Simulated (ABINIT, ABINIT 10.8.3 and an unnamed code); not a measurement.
# Rb2LiAlF6 (Fm-3m): one GW calculation in two programs

Aim: repeat a many-body step on Rb2LiAlF6 (Fm-3m) in a second program.

Calculated with ABINIT 10.8.3 and the unnamed code; PBEsol and many-body steps on it, plane waves.

## Step 1: Set-up

The structure is cubic, space group Fm-3m (No. 225). The conventional cell has a = 8.228 Å, b = 8.228 Å, c = 8.228 Å, α = 90.00°, β = 90.00°, γ = 90.00°. Rb has 12 F at 2.92 Å nearest. Nearest to Li lie 6 F at 2.26 Å. Nearest to Al lie 6 F at 1.86 Å. F has 1 Al at 1.86 Å and 1 Li at 2.26 Å and 4 Rb at 2.92 Å nearest. Farther neighbours and most contacts between anions are not listed.

Structure file:

```cif
data_structure
_symmetry_space_group_name_H-M 'Fm-3m'
_symmetry_Int_Tables_number 225
_cell_length_a 8.2279
_cell_length_b 8.2279
_cell_length_c 8.2279
_cell_angle_alpha 90.000
_cell_angle_beta 90.000
_cell_angle_gamma 90.000
_cell_volume 557.01
loop_
_atom_site_label
_atom_site_type_symbol
_atom_site_symmetry_multiplicity
_atom_site_Wyckoff_symbol
_atom_site_fract_x
_atom_site_fract_y
_atom_site_fract_z
_atom_site_occupancy
Rb1 Rb 8 c 0.25000 0.25000 0.75000 1
Li1 Li 4 b 0.50000 0.00000 0.00000 1
Al1 Al 4 a 0.00000 0.00000 0.00000 1
F1 F 24 e 0.22583 0.00000 0.00000 1
```

The cell and positions are those that the Materials Project relaxed with its own functionals (PBE, PBE+U or r2SCAN), kept fixed.

## Step 2: Empty states on the mesh, 2×2×2 mesh, 283 bands

This step: ABINIT 10.8.3; DFT, PBEsol, plane waves, norm-conserving pseudopotentials.

The sums over transitions need many empty states on a uniform mesh; this step solves for them.

run.abi reads:

```
acell 3*1.0 Angstrom
rprim 
  0.000000000000 4.113943000000 4.113943000000
  4.113943000000 0.000000000000 4.113943000000
  4.113943000000 4.113943000000 -0.000000000000
ntypat 4
znucl 37 3 13 9
natom 10
typat 1 1 2 3 4 4 4 4 4 4
xred 
  0.750000000000 0.750000000000 0.750000000000
  0.250000000000 0.250000000000 0.250000000000
  0.500000000000 0.500000000000 0.500000000000
  0.000000000000 0.000000000000 0.000000000000
  0.774175000000 0.225825000000 0.225825000000
  0.225825000000 0.225825000000 0.774175000000
  0.225825000000 0.774175000000 0.774175000000
  0.225825000000 0.774175000000 0.225825000000
  0.774175000000 0.225825000000 0.774175000000
  0.774175000000 0.774175000000 0.225825000000
pp_dirpath "pseudos"
pseudos "Rb.upf, Li.upf, Al.upf, F.upf"
ecut 36
ngkpt 2 2 2
nshiftk 1
shiftk 0 0 0
kptopt 1
chksymbreak 0
iscf -2
irdden 1
istwfk *1
nband 283
nbdbuf 24
tolwfr 1e-09
nstep 60
prtvol 0
indata_prefix "in"
outdata_prefix "out"
tmpdata_prefix "tmp"
```

Started as:

```
OMP_NUM_THREADS=1 mpirun -n 4 abinit run.abi > log
```

Numbers of over 12 decimals in the logs are rounded to 6 here.

Output:

```text
.Version 10.8.3 of ABINIT. v10.8.2 released Aug 2026.

 Symmetries : space group Fm -3 m (#225); Bravais cF (face-center cubic)
[... echo of the input left out ...]
== DATASET  1 ==================================================================
-   mpi_nproc: 4, omp_nthreads: 1 (-1 if OMP is not activated)
-    --> not optimal distribution: autoparal keyword recommended in input file <--

--- !DatasetInfo
iteration_state: {dtset: 1, }
dimensions: {natom: 10, nkpt: 3, mband: 283, nsppol: 1, nspinor: 1, nspden: 1, mpw: 9756, }
cutoff_energies: {ecut:  36.0, pawecutdg:  -1.0, }
[...]
2.82779    2.82779    2.82779    2.83981    2.90779    2.90779    2.90780    2.93367
   2.93367    2.93369    2.96251    2.96266    2.99327    2.99793    2.99910    3.00223
   3.03684    3.04035    3.04255
 prteigrs : prtvol=0 or 1, do not print more k-points.

== END DATASET(S) ==============================================================
================================================================================

 -outvars: echo values of variables after computation  --------
            nband         283
             nkpt           3
          spgroup         225
 [... the other variables as echoed above ...]

 Calculation completed.
```

The job ended after 3.2 min (4 MPI ranks of Arm Neoverse V1, shared host; peak memory 0.49 GiB).

Numbers from this step:

```yaml
gap: 7.106 eV
k_of_the_valence_top: 0, 0, 0
k_of_the_conduction_bottom: 0, 0, 0
least_direct_gap: 7.106 eV
k_points_computed: 3
lowest_point_of_the_top_converged_band_above_the_valence_top: 76.0221 eV
```

On this mesh the gap is 7.106 eV.

The density comes from a self-consistent run that is not shown.

## Step 3: Screening, 2×2×2 mesh, 125 bands, screening to 114.3 eV

The RPA dielectric matrix is built and inverted for each q.

This step: RPA screening on PBEsol, plane waves, norm-conserving pseudopotentials.

run.abi: that of step 2 with these lines changed.

```diff
@@ -28,10 +28,11 @@
 chksymbreak 0
-iscf -2
-irdden 1
 istwfk *1
-nband 283
-nbdbuf 24
-tolwfr 1e-09
-nstep 60
-prtvol 0
+occopt 1
+irdwfk 1
+optdriver 3
+nband 125
+ecuteps 4.2
+inclvkb 2
+awtr 1
+symchi 1
 indata_prefix "in"
```

Output:

```text
.Version 10.8.3 of ABINIT. v10.8.2 released Aug 2026.

 Symmetries : space group Fm -3 m (#225); Bravais cF (face-center cubic)
[... echo of the input left out ...]
== DATASET  1 ==================================================================
-   mpi_nproc: 4, omp_nthreads: 1 (-1 if OMP is not activated)

--- !DatasetInfo
iteration_state: {dtset: 1, }
dimensions: {natom: 10, nkpt: 3, mband: 125, nsppol: 1, nspinor: 1, nspden: 1, mpw: 9756, }
cutoff_energies: {ecut:  36.0, pawecutdg:  -1.0, }
electrons: {nelect:   6.60000000E+01, charge:   0.00000000E+00, occopt:   1.00000000E+00, tsmear:   1.00000000E-02, }

 SCREENING: Calculation of the susceptibility and dielectric matrices

 Based on a program developped by R.W. Godby, V. Olevano, G. Onida, and L. Reining.
 Incorporated in ABINIT by V. Olevano, G.-M. Rignanese, and M. Torrent.
.Using double precision arithmetic ; gwpc =  8

[... cell and pseudopotentials left out ...]
--------------------------------------------------------------------------------

 ==== K-mesh for the wavefunctions ====
 Number of points in the irreducible wedge :     3
[... list of points left out ...]
 Together with 48 symmetry operations and time-reversal symmetry
 yields     8 points in the full Brillouin Zone.

 ==== Q-mesh for the screening function ====
 Number of points in the irreducible wedge :     3
[... list of points left out ...]
 Together with 48 symmetry operations and time-reversal symmetry
 yields     8 points in the full Brillouin Zone.

 setmesh: FFT mesh size selected  =    40x   40x   40
          total number of points  =        64000

 vcoul_init : cutoff-mode = AUXILIARY_FUNCTION
 q-points for optical limit:   1
     1)      0.000010    0.000020    0.000030

- screening: taking advantage of time-reversal symmetry
- Maximum band index for partially occupied states nbvw = 33
- Remaining bands to be divided among processors   nbcw = 92
- Number of bands treated by each node ~23

 Number of electrons calculated from density =   66.0000; Expected =   66.0000
 average of density, n =  0.070233
 r_s =    1.5036
 omega_plasma =   25.5639 [eV]

 calculating chi0 at frequencies [eV] :
  1    0.000000E+00    0.000000E+00
  2    0.000000E+00    2.556389E+01

--------------------------------------------------------------------------------
  q-point number  1        q = ( 0.000000, 0.000000, 0.000000) [r.l.u.]
--------------------------------------------------------------------------------
[... chi0 elements left out ...]
 For q-point:  0.000010 0.000020 0.000030
  dielectric constant =   2.0799
  dielectric constant without local fields =   2.2595

  Average fulfillment of the sum rule on Im[epsilon] for q-point    1 :     42.13  [%]
[... wings left out ...]
  q-point number  2        q = ( 0.500000, 0.000000, 0.000000) [r.l.u.]
--------------------------------------------------------------------------------
[... chi0 elements left out ...]
  Average fulfillment of the sum rule on Im[epsilon] for q-point    2 :     48.11  [%]

 [... 1 further q-points ...]
```

Elapsed: 38 s, on 4 MPI ranks; peak memory 1.6 GiB; 2.5 min of CPU time.

This step gave:

| Item | Value |
| --- | --- |
| ε∞ with local fields, on this mesh, along the program's q direction | 2.080 |
| the same without local fields | 2.260 |
| plasma frequency | 25.56 eV |
| plane waves in the screening matrix | 387 |

Local fields lower ε∞ by 8 %. On a Γ-centred mesh this coarse the value itself is usually too large, while a short band sum pulls it down.

## Step 4: ABINIT, norm-conserving, Godby-Needs plasmon pole

The self-energy is evaluated for the states that the input lists, and the levels follow from it, in one-shot runs by the linearised quasiparticle equation.

This step: G0W0 on PBEsol, plane waves, norm-conserving pseudopotentials.

run.abi: that of step 3 with these lines changed.

```diff
@@ -31,8 +31,15 @@
 irdwfk 1
-optdriver 3
+optdriver 4
 nband 125
+gwcalctyp 0
+ecutsigx 36
+symsigma 1
+nkptgw 1
+kptgw 
+  0.0000000000 0.0000000000 0.0000000000
+bdgw 
+  31 37
 ecuteps 4.2
-inclvkb 2
-awtr 1
-symchi 1
+irdscr 1
+ppmodel 1
 indata_prefix "in"
```

Output:

```text
.Version 10.8.3 of ABINIT. v10.8.2 released Aug 2026.

 Symmetries : space group Fm -3 m (#225); Bravais cF (face-center cubic)
[... echo of the input left out ...]
== DATASET  1 ==================================================================
-   mpi_nproc: 4, omp_nthreads: 1 (-1 if OMP is not activated)

--- !DatasetInfo
iteration_state: {dtset: 1, }
dimensions: {natom: 10, nkpt: 3, mband: 125, nsppol: 1, nspinor: 1, nspden: 1, mpw: 9756, }
cutoff_energies: {ecut:  36.0, pawecutdg:  -1.0, }
electrons: {nelect:   6.60000000E+01, charge:   0.00000000E+00, occopt:   1.00000000E+00, tsmear:   1.00000000E-02, }

 SIGMA: Calculation of the GW corrections

 Based on a program developped by R.W. Godby, V. Olevano, G. Onida, and L. Reining.
 Incorporated in ABINIT by V. Olevano, G.-M. Rignanese, and M. Torrent.
.Using double precision arithmetic ; gwpc =  8

[... cell and pseudopotentials left out ...]
--------------------------------------------------------------------------------

 ==== K-mesh for the wavefunctions ====
 Number of points in the irreducible wedge :     3
[... list of points left out ...]
 Together with 48 symmetry operations and time-reversal symmetry
 yields     8 points in the full Brillouin Zone.

 ==== Q-mesh for screening function ====
 Number of points in the irreducible wedge :     3
[... list of points left out ...]
 Together with 48 symmetry operations and time-reversal symmetry
 yields     8 points in the full Brillouin Zone.

 vcoul_init : cutoff-mode = AUXILIARY_FUNCTION
 q-points for optical limit:   1
     1)      0.000010    0.000020    0.000030
 setmesh: FFT mesh size selected  =    60x   60x   60
          total number of points  =       216000

 Number of electrons calculated from density =   66.0000; Expected =   66.0000
 average of density, n =  0.070233
 r_s =    1.5036
 omega_plasma =   25.5639 [eV]

 === KS Band Gaps ===
  >>>> For spin  1
   Minimum direct gap =   7.1057 [eV], located at k-point      :   0.0000  0.0000  0.0000
   Fundamental gap    =   7.1057 [eV], Top of valence bands at :   0.0000  0.0000  0.0000
                                       Bottom of conduction at :   0.0000  0.0000  0.0000
 SIGMA fundamental parameters:
 PLASMON POLE MODEL  1
 number of plane-waves for SigmaX                 9721
 number of plane-waves for SigmaC and W            387
 number of plane-waves for wavefunctions          9721
 number of bands                                   125
 number of independent spin polarizations            1
 number of spinorial components                      1
 number of k-points in IBZ                           3
 number of q-points in IBZ                           3
 number of symmetry operations                      48
 number of k-points in BZ                            8
 number of q-points in BZ                            8
 number of frequencies for dSigma/dE                 9
 frequency step for dSigma/dE [eV]                0.25
 number of omega for Sigma on real axis              0
 max omega for Sigma on real axis  [eV]           0.00
 zcut for avoiding poles [eV]                     0.10

 EPSILON^-1 parameters (SCR file):
 dimension of the eps^-1 matrix on file            387
 dimension of the eps^-1 matrix used               387
 number of plane-waves for wavefunctions          9721
 number of bands                                   125
 number of q-points in IBZ                           3
 number of frequencies                               2
 number of real frequencies                          1
 number of imag frequencies                          1

 matrix elements of self-energy operator (all in [eV])

 Perturbative Calculation

--- !SelfEnergy_ee
iteration_state: {dtset: 1, }
kpoint     : [   0.000,    0.000,    0.000, ]
spin       : 1
KS_gap     :    7.106
QP_gap     :   10.911
Delta_QP_KS:    3.805
data: !SigmaeeData |
     Band     E0 <VxcDFT>   SigX SigC(E0)      Z dSigC/dE  Sig(E)    E-E0       E
       31  -0.981 -22.664 -30.111   5.119   0.821  -0.218 -24.575  -1.911  -2.892
       32  -0.981 -22.664 -30.111   5.119   0.821  -0.218 -24.575  -1.911  -2.892
       33  -0.981 -22.664 -30.111   5.119   0.821  -0.218 -24.575  -1.911  -2.892
       34   6.125 -10.242  -5.547  -2.582   0.897  -0.115  -8.348   1.894   8.019
       35   8.752  -9.683  -4.677  -2.533   0.899  -0.113  -7.461   2.223  10.975
       36   8.752  -9.683  -4.677  -2.533   0.899  -0.113  -7.461   2.223  10.975
       37   8.752  -9.683  -4.677  -2.533   0.899  -0.113  -7.461   2.223  10.975

== END DATASET(S) ==============================================================
================================================================================

 -outvars: echo values of variables after computation  --------
           etotal      0.0000000000E+00
            nband         125
             nkpt           3
          spgroup         225
 [... the other variables as echoed above ...]

 Calculation completed.
```

Run time: 10 s. Hardware: 4 MPI ranks; peak memory 1.1 GiB; 40 s of CPU time.

This step gave:

```yaml
g0w0_gap_on_the_points_computed: 10.91 eV
starting_gap_on_the_mesh: 7.106 eV
k_of_the_valence_top: 0, 0, 0
k_of_the_conduction_bottom: 0, 0, 0
z_at_the_valence_top: 0.821
z_at_the_conduction_bottom: 0.897
least_direct_g0w0_gap_on_the_computed_points: 10.91 eV
```

The gap on the mesh goes from 7.11 eV to 10.91 eV, a correction of +3.81 eV.

## Step 5: Screening, 2×2×2 mesh, 125 bands, screening to 114.3 eV

This step: RPA screening on PBEsol, plane waves, norm-conserving pseudopotentials.

run.abi: that of step 4 with these lines changed.

```diff
@@ -31,15 +31,14 @@
 irdwfk 1
-optdriver 4
+optdriver 3
 nband 125
-gwcalctyp 0
-ecutsigx 36
-symsigma 1
-nkptgw 1
-kptgw 
-  0.0000000000 0.0000000000 0.0000000000
-bdgw 
-  31 37
 ecuteps 4.2
-irdscr 1
-ppmodel 1
+inclvkb 2
+awtr 1
+symchi 1
+gwcalctyp 2
+nfreqre 16
+freqremax 40 eV
+nfreqim 8
+spmeth 1
+nomegasf 120
 indata_prefix "in"
```

Output:

```text
.Version 10.8.3 of ABINIT. v10.8.2 released Aug 2026.

 Symmetries : space group Fm -3 m (#225); Bravais cF (face-center cubic)
[... echo of the input left out ...]
== DATASET  1 ==================================================================
-   mpi_nproc: 4, omp_nthreads: 1 (-1 if OMP is not activated)

--- !DatasetInfo
iteration_state: {dtset: 1, }
dimensions: {natom: 10, nkpt: 3, mband: 125, nsppol: 1, nspinor: 1, nspden: 1, mpw: 9756, }
cutoff_energies: {ecut:  36.0, pawecutdg:  -1.0, }
electrons: {nelect:   6.60000000E+01, charge:   0.00000000E+00, occopt:   1.00000000E+00, tsmear:   1.00000000E-02, }

 SCREENING: Calculation of the susceptibility and dielectric matrices

 Based on a program developped by R.W. Godby, V. Olevano, G. Onida, and L. Reining.
 Incorporated in ABINIT by V. Olevano, G.-M. Rignanese, and M. Torrent.
.Using double precision arithmetic ; gwpc =  8

[... cell and pseudopotentials left out ...]
--------------------------------------------------------------------------------

 ==== K-mesh for the wavefunctions ====
 Number of points in the irreducible wedge :     3
[... list of points left out ...]
 Together with 48 symmetry operations and time-reversal symmetry
 yields     8 points in the full Brillouin Zone.

 ==== Q-mesh for the screening function ====
 Number of points in the irreducible wedge :     3
[... list of points left out ...]
 Together with 48 symmetry operations and time-reversal symmetry
 yields     8 points in the full Brillouin Zone.

 setmesh: FFT mesh size selected  =    40x   40x   40
          total number of points  =        64000

 vcoul_init : cutoff-mode = AUXILIARY_FUNCTION
 q-points for optical limit:   1
     1)      0.000010    0.000020    0.000030

- screening: taking advantage of time-reversal symmetry
- Maximum band index for partially occupied states nbvw = 33
- Remaining bands to be divided among processors   nbcw = 92
- Number of bands treated by each node ~23

 Number of electrons calculated from density =   66.0000; Expected =   66.0000
 average of density, n =  0.070233
 r_s =    1.5036
 omega_plasma =   25.5639 [eV]

 calculating chi0 at frequencies [eV] :
  1    0.000000E+00    0.000000E+00
  2    2.666667E+00    0.000000E+00
  3    5.333333E+00    0.000000E+00
[...]
23    0.000000E+00    6.510677E+01
 24    0.000000E+00    9.167104E+01

--------------------------------------------------------------------------------
  q-point number  1        q = ( 0.000000, 0.000000, 0.000000) [r.l.u.]
--------------------------------------------------------------------------------
[... chi0 elements left out ...]
  [... further frequencies ...]

 No. of calculated frequencies >  15, stop printing
 For q-point:  0.000010 0.000020 0.000030
  dielectric constant =   2.0806
  dielectric constant without local fields =   2.2604

  Average fulfillment of the sum rule on Im[epsilon] for q-point    1 :     42.13  [%]
[... wings left out ...]
  q-point number  2        q = ( 0.500000, 0.000000, 0.000000) [r.l.u.]
--------------------------------------------------------------------------------
[... chi0 elements left out ...]
  [... further frequencies ...]

 No. of calculated frequencies >  15, stop printing
  Average fulfillment of the sum rule on Im[epsilon] for q-point    2 :     48.11  [%]

 [... 1 further q-points ...]
```

Elapsed: 48 s, on 4 MPI ranks; peak memory 2.5 GiB.

This step gave:

```
ε∞ with local fields, on this mesh, along the program's q direction : 2.081
the same without local fields                                       : 2.260
plasma frequency                                                    : 25.56 eV
plane waves in the screening matrix                                 : 387
```

(Part 1 of 2 ends here.)

[Paths, hosts, dates, memory and timing lines, banners, echoed tables and standing remarks are left out of the program output.]

[Logs are printed without paths, hosts, clocks, repeated set-up lines and the standing remarks that a program may print on its own settings, such as how far it seeks lower states.]

[Runs of the session that timed out or met a known fault of the program may be left out.]

[Hosts, paths, dates, database ids (printed as entryN), source tags and the programs' standing remarks are cut or masked in the printed files.]

[G0W0 gaps are taken among the corrected bands and points alone; a level outside them can change the order at an edge.]

[Where the unnamed code stands beside ABINIT at settings called matched, ABINIT's density can come from a denser mesh and the files from another edition; pairs whose starting gaps differed by over 0.03 eV were left out, so agreement reads better than it is.]
